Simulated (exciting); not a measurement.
**Core excitons at the Ca L₂,₃ edge of CaO (Lime)**

Wanted: the near-edge spectrum and the bound core excitons at the Ca L₂,₃ edge of CaO (Lime).

Program: exciting sodium. Level of theory: X-ray absorption, core-level Bethe-Salpeter equation, exchange and statically screened direct term, Tamm-Dancoff, all-electron LAPW+lo PBE, spinor conduction states. Results are calculated unless marked as measured.

## (1) The structure

Symmetry: Fm-3m, No. 225, cubic system. Conventional cell: a = 4.813 Å, b = 4.813 Å, c = 4.813 Å, α = 90.00°, β = 90.00°, γ = 90.00°. Nearest to Ca lie 6 O at 2.41 Å. Nearest to O lie 6 Ca at 2.41 Å. Farther neighbours and most contacts between anions are not listed.

Structure file:

```cif
data_structure
_symmetry_space_group_name_H-M 'Fm-3m'
_symmetry_Int_Tables_number 225
_cell_length_a 4.8130
_cell_length_b 4.8130
_cell_length_c 4.8130
_cell_angle_alpha 90.000
_cell_angle_beta 90.000
_cell_angle_gamma 90.000
_cell_volume 111.49
loop_
_atom_site_label
_atom_site_type_symbol
_atom_site_symmetry_multiplicity
_atom_site_Wyckoff_symbol
_atom_site_fract_x
_atom_site_fract_y
_atom_site_fract_z
_atom_site_occupancy
Ca1 Ca 4 a 0.00000 0.00000 0.00000 1
O1 O 4 b 0.50000 0.00000 0.00000 1
```

Differences between curves are given as r.m.s. difference over r.m.s. height.

## (2) The self-consistent potential

The species files are the program's own, with muffin-tin radii set in the input.

File input.xml:

```
<input>
  <title>CaO</title>
  <structure speciespath="." autormt="false" epslat="1.0e-5">
    <crystal>
      <basevect>0.0000000000 4.5476259181 4.5476259181</basevect>
      <basevect>4.5476259181 0.0000000000 4.5476259181</basevect>
      <basevect>4.5476259181 4.5476259181 0.0000000000</basevect>
    </crystal>
    <species speciesfile="Ca.xml" rmt="2.464">
      <atom coord="0.0000000000 0.0000000000 0.0000000000"/>
    </species>
    <species speciesfile="O.xml" rmt="1.947">
      <atom coord="0.5000000000 0.5000000000 0.5000000000"/>
    </species>
  </structure>
  <groundstate do="fromscratch" xctype="GGA_PBE" ngridk="4 4 4" rgkmax="7" gmaxvr="14" nempty="8" swidth="0.001" maxscl="100" epsengy="1e-5">
    <spin spinorb="true"/>
  </groundstate>
</input>
```

Launch:

```sh
OMP_NUM_THREADS=1 mpirun -n 8 exciting
```

The log of the run:

```text
EXCITING SODIUM started
********************************************************************************
* Ground-state run starting from atomic densities                              *
********************************************************************************
+ Starting initialization                                                      +
 Lattice vectors (cartesian) :
      0.0000000000      4.5476259181      4.5476259181
      4.5476259181      0.0000000000      4.5476259181
      4.5476259181      4.5476259181      0.0000000000
 Reciprocal lattice vectors (cartesian) :
     -0.6908203775      0.6908203775      0.6908203775
      0.6908203775     -0.6908203775      0.6908203775
      0.6908203775      0.6908203775     -0.6908203775
 Unit cell volume                           :     188.0980072601
 Brillouin zone volume                      :       1.3187285557
 Species :    1 (Ca)
     parameters loaded from                 :    Ca.xml
     name                                   :    calcium
     nuclear charge                         :     -20.00000000
     electronic charge                      :      20.00000000
     atomic mass                            :   73057.72470000
     muffin-tin radius                      :       2.46400000
     # of radial points in muffin-tin       :     350
     atomic positions (lattice) :
       1 :   0.00000000  0.00000000  0.00000000
 Species :    2 (O)
     parameters loaded from                 :    O.xml
     name                                   :    oxygen
     nuclear charge                         :      -8.00000000
     electronic charge                      :       8.00000000
     atomic mass                            :   29165.12203000
     muffin-tin radius                      :       1.94700000
     # of radial points in muffin-tin       :     250
     atomic positions (lattice) :
       1 :   0.50000000  0.50000000  0.50000000
 Total number of atoms per unit cell        :       2
 Spin treatment                             :    spin-polarised
 Spin-orbit coupling is included
 Global magnetic field (cartesian) :        0.00000000   0.00000000   0.00000000
 non-collinear magnetisation
 Number of Bravais lattice symmetries       :      48
 Number of crystal symmetries               :      48
 k-point grid                               :       4    4    4
 Total number of k-points                   :       8
 k-point set is reduced with crystal symmetries
 R^MT_min * |G+k|_max (rgkmax)              :       7.00000000
 Species with R^MT_min                      :       2 (O)
 Maximum |G+k| for APW functions            :       3.59527478
 Maximum |G| for potential and density      :      14.00000000
 G-vector grid sizes                        :      30    30    30
 Total number of G-vectors                  :    8657
 Maximum angular momentum used for
     APW functions                          :       8
     computing H and O matrix elements      :       8
     potential and density                  :       8
     inner part of muffin-tin               :       2
 Total nuclear charge                       :     -28.00000000
 Total electronic charge                    :      28.00000000
 Total core charge                          :      12.00000000
 Total valence charge                       :      16.00000000
 Number of empty states                     :       8
 Total number of valence states             :      34
 Maximum Hamiltonian size                   :     181
 Maximum number of plane-waves              :     169
 Total number of local-orbitals             :      12
 Exchange-correlation type                  :      20
     Perdew-Burke-Ernzerhof, Phys. Rev. Lett. 77, 3865 (1996)
     Generalised gradient approximation (GGA)
 Smearing scheme                            :    Gaussian
 Smearing width                             :       0.00100000
 Using multisecant Broyden potential mixing
+ Ending initialization                                                        +
********************************************************************************
* Groundstate module started                                                   *
********************************************************************************
 Output level for this task is set to normal
+ Self-consistent loop started                                                 +
 Density and potential initialised from atomic data
+ SCF iteration number :    1                                                  +
 Total energy                               :      -758.41467435
 _______________________________________________________________
 Fermi energy                               :         0.01437698
 Kinetic energy                             :       760.29574622
 Coulomb energy                             :     -1473.54216513
 Exchange energy                            :       -44.07472850
 Correlation energy                         :        -1.09352694
 No external B-field energy in total energy
 DOS at Fermi energy (states/Ha/cell)       :         0.00000000
 Electron charges :
     core                                   :        12.00000000
     core leakage                           :         0.00000001
     valence                                :        16.00000000
     interstitial                           :         1.26390033
     charge in muffin-tin spheres :
                  atom     1    Ca          :        18.15345169
                  atom     2     O          :         8.58264798
     total charge in muffin-tins            :        26.73609967
     total charge                           :        28.00000000
 Moments :
     interstitial                 :     0.00000000     0.00000000     0.00000000
     moment in muffin-tin spheres :
         atom     1    Ca         :    -0.00000000    -0.00000000     0.00000000
         atom     2     O         :    -0.00000000     0.00000000    -0.00000000
     total moment in muffin-tins  :    -0.00000000     0.00000000     0.00000000
     total moment                 :    -0.00000000     0.00000000     0.00000000
 Estimated fundamental gap                  :         0.24275753
        valence-band maximum at    1      0.0000  0.0000  0.0000
     conduction-band minimum at    7      0.5000  0.5000  0.0000
[... further iterations ...]
| Convergence targets achieved. Performing final SCF iteration                 +
 Total energy                               :      -755.80104517
 _______________________________________________________________
 Fermi energy                               :         0.13114104
 Kinetic energy                             :       760.86406920
 Coulomb energy                             :     -1471.84677396
 Exchange energy                            :       -43.72000677
 Correlation energy                         :        -1.09833363
 No external B-field energy in total energy
 DOS at Fermi energy (states/Ha/cell)       :         0.00000000
 Electron charges :
     core                                   :        12.00000000
     core leakage                           :         0.00000001
     valence                                :        16.00000000
     interstitial                           :         1.58216598
     charge in muffin-tin spheres :
                  atom     1    Ca          :        18.37679612
                  atom     2     O          :         8.04103791
     total charge in muffin-tins            :        26.41783402
     total charge                           :        28.00000000
 Moments :
     interstitial                 :     0.00000000     0.00000000    -0.00000000
     moment in muffin-tin spheres :
         atom     1    Ca         :    -0.00000000     0.00000000     0.00000000
         atom     2     O         :    -0.00000000    -0.00000000     0.00000000
     total moment in muffin-tins  :    -0.00000000    -0.00000000     0.00000000
     total moment                 :    -0.00000000    -0.00000000    -0.00000000
 Estimated fundamental gap                  :         0.13462502
        valence-band maximum at    1      0.0000  0.0000  0.0000
     conduction-band minimum at    7      0.5000  0.5000  0.0000
+ Self-consistent loop stopped                                                 +
 STATE.OUT is written
********************************************************************************
* Groundstate module stopped                                                   *
********************************************************************************
 Total time spent (seconds)                 :        25.44
- CAUTION! Warnings have been written in file WARNING.OUT !                    -
| EXCITING SODIUM stopped                                                      =
```

Run time: 27 s. Hardware: 8 MPI ranks of Arm Neoverse V1, shared host.

WARNINGS.OUT holds: GGA inconsistent with non-collinear magnetism; Inversion symmetry is present. Consider using input%groundstate%solver%type = "inversionsymmetry". The moments stay zero here.

The mesh shows a gap of 3.66 eV. Core levels (Dirac, from the valence top):

```tsv
atom	level	energy (eV)
Ca	1s1/2	-3939.1
Ca	2s1/2	-404.4
Ca	2p1/2	-327.3
Ca	2p3/2	-323.6
O	1s1/2	-503.3
```

## (3) A richer basis for the empty states

Each species file gets more local orbitals, built from u and its energy derivative at 0.15 Ha and u at 0.9 Ha.

input.xml is that of step 2.

File SPECIES.xml, added lines:

```
<lo l="L">  <!-- L = 0, 1, 2 -->
  <wf matchingOrder="0" trialEnergy="0.1500" searchE="false"/>
  <wf matchingOrder="1" trialEnergy="0.1500" searchE="false"/>
  <wf matchingOrder="0" trialEnergy="0.9000" searchE="false"/>
</lo>
```

Launch:

```sh
OMP_NUM_THREADS=1 mpirun -n 8 exciting
```

The log of the run:

```text
EXCITING SODIUM started
********************************************************************************
* Ground-state run starting from atomic densities                              *
********************************************************************************
+ Starting initialization                                                      +
[... lattice and species ...]
 Spin treatment                             :    spin-polarised
 Spin-orbit coupling is included
[...]
+ Self-consistent loop stopped                                                 +
 STATE.OUT is written
********************************************************************************
* Groundstate module stopped                                                   *
********************************************************************************
 Total time spent (seconds)                 :        28.11
- CAUTION! Warnings have been written in file WARNING.OUT !                    -
| EXCITING SODIUM stopped                                                      =
[key lines of the parts left out:]
Total energy                               :      -755.80212531
Fermi energy                               :         0.13224399
```

Run time: 30 s. Hardware: 8 MPI ranks.

Against the first ground state the total energy moves by -15 meV an atom and the gap by -0.02 eV.

(Continued in part 2 of 3.)

[Banner, clock and machine lines of the logs are left out without a mark of their own.]

[Logs are printed without paths, hosts, clocks, repeated set-up lines and the standing remarks that a program may print on its own settings, such as how far it seeks lower states.]

[Hosts, paths, dates, database ids (printed as entryN), source tags and the programs' standing remarks are cut or masked in the printed files.]
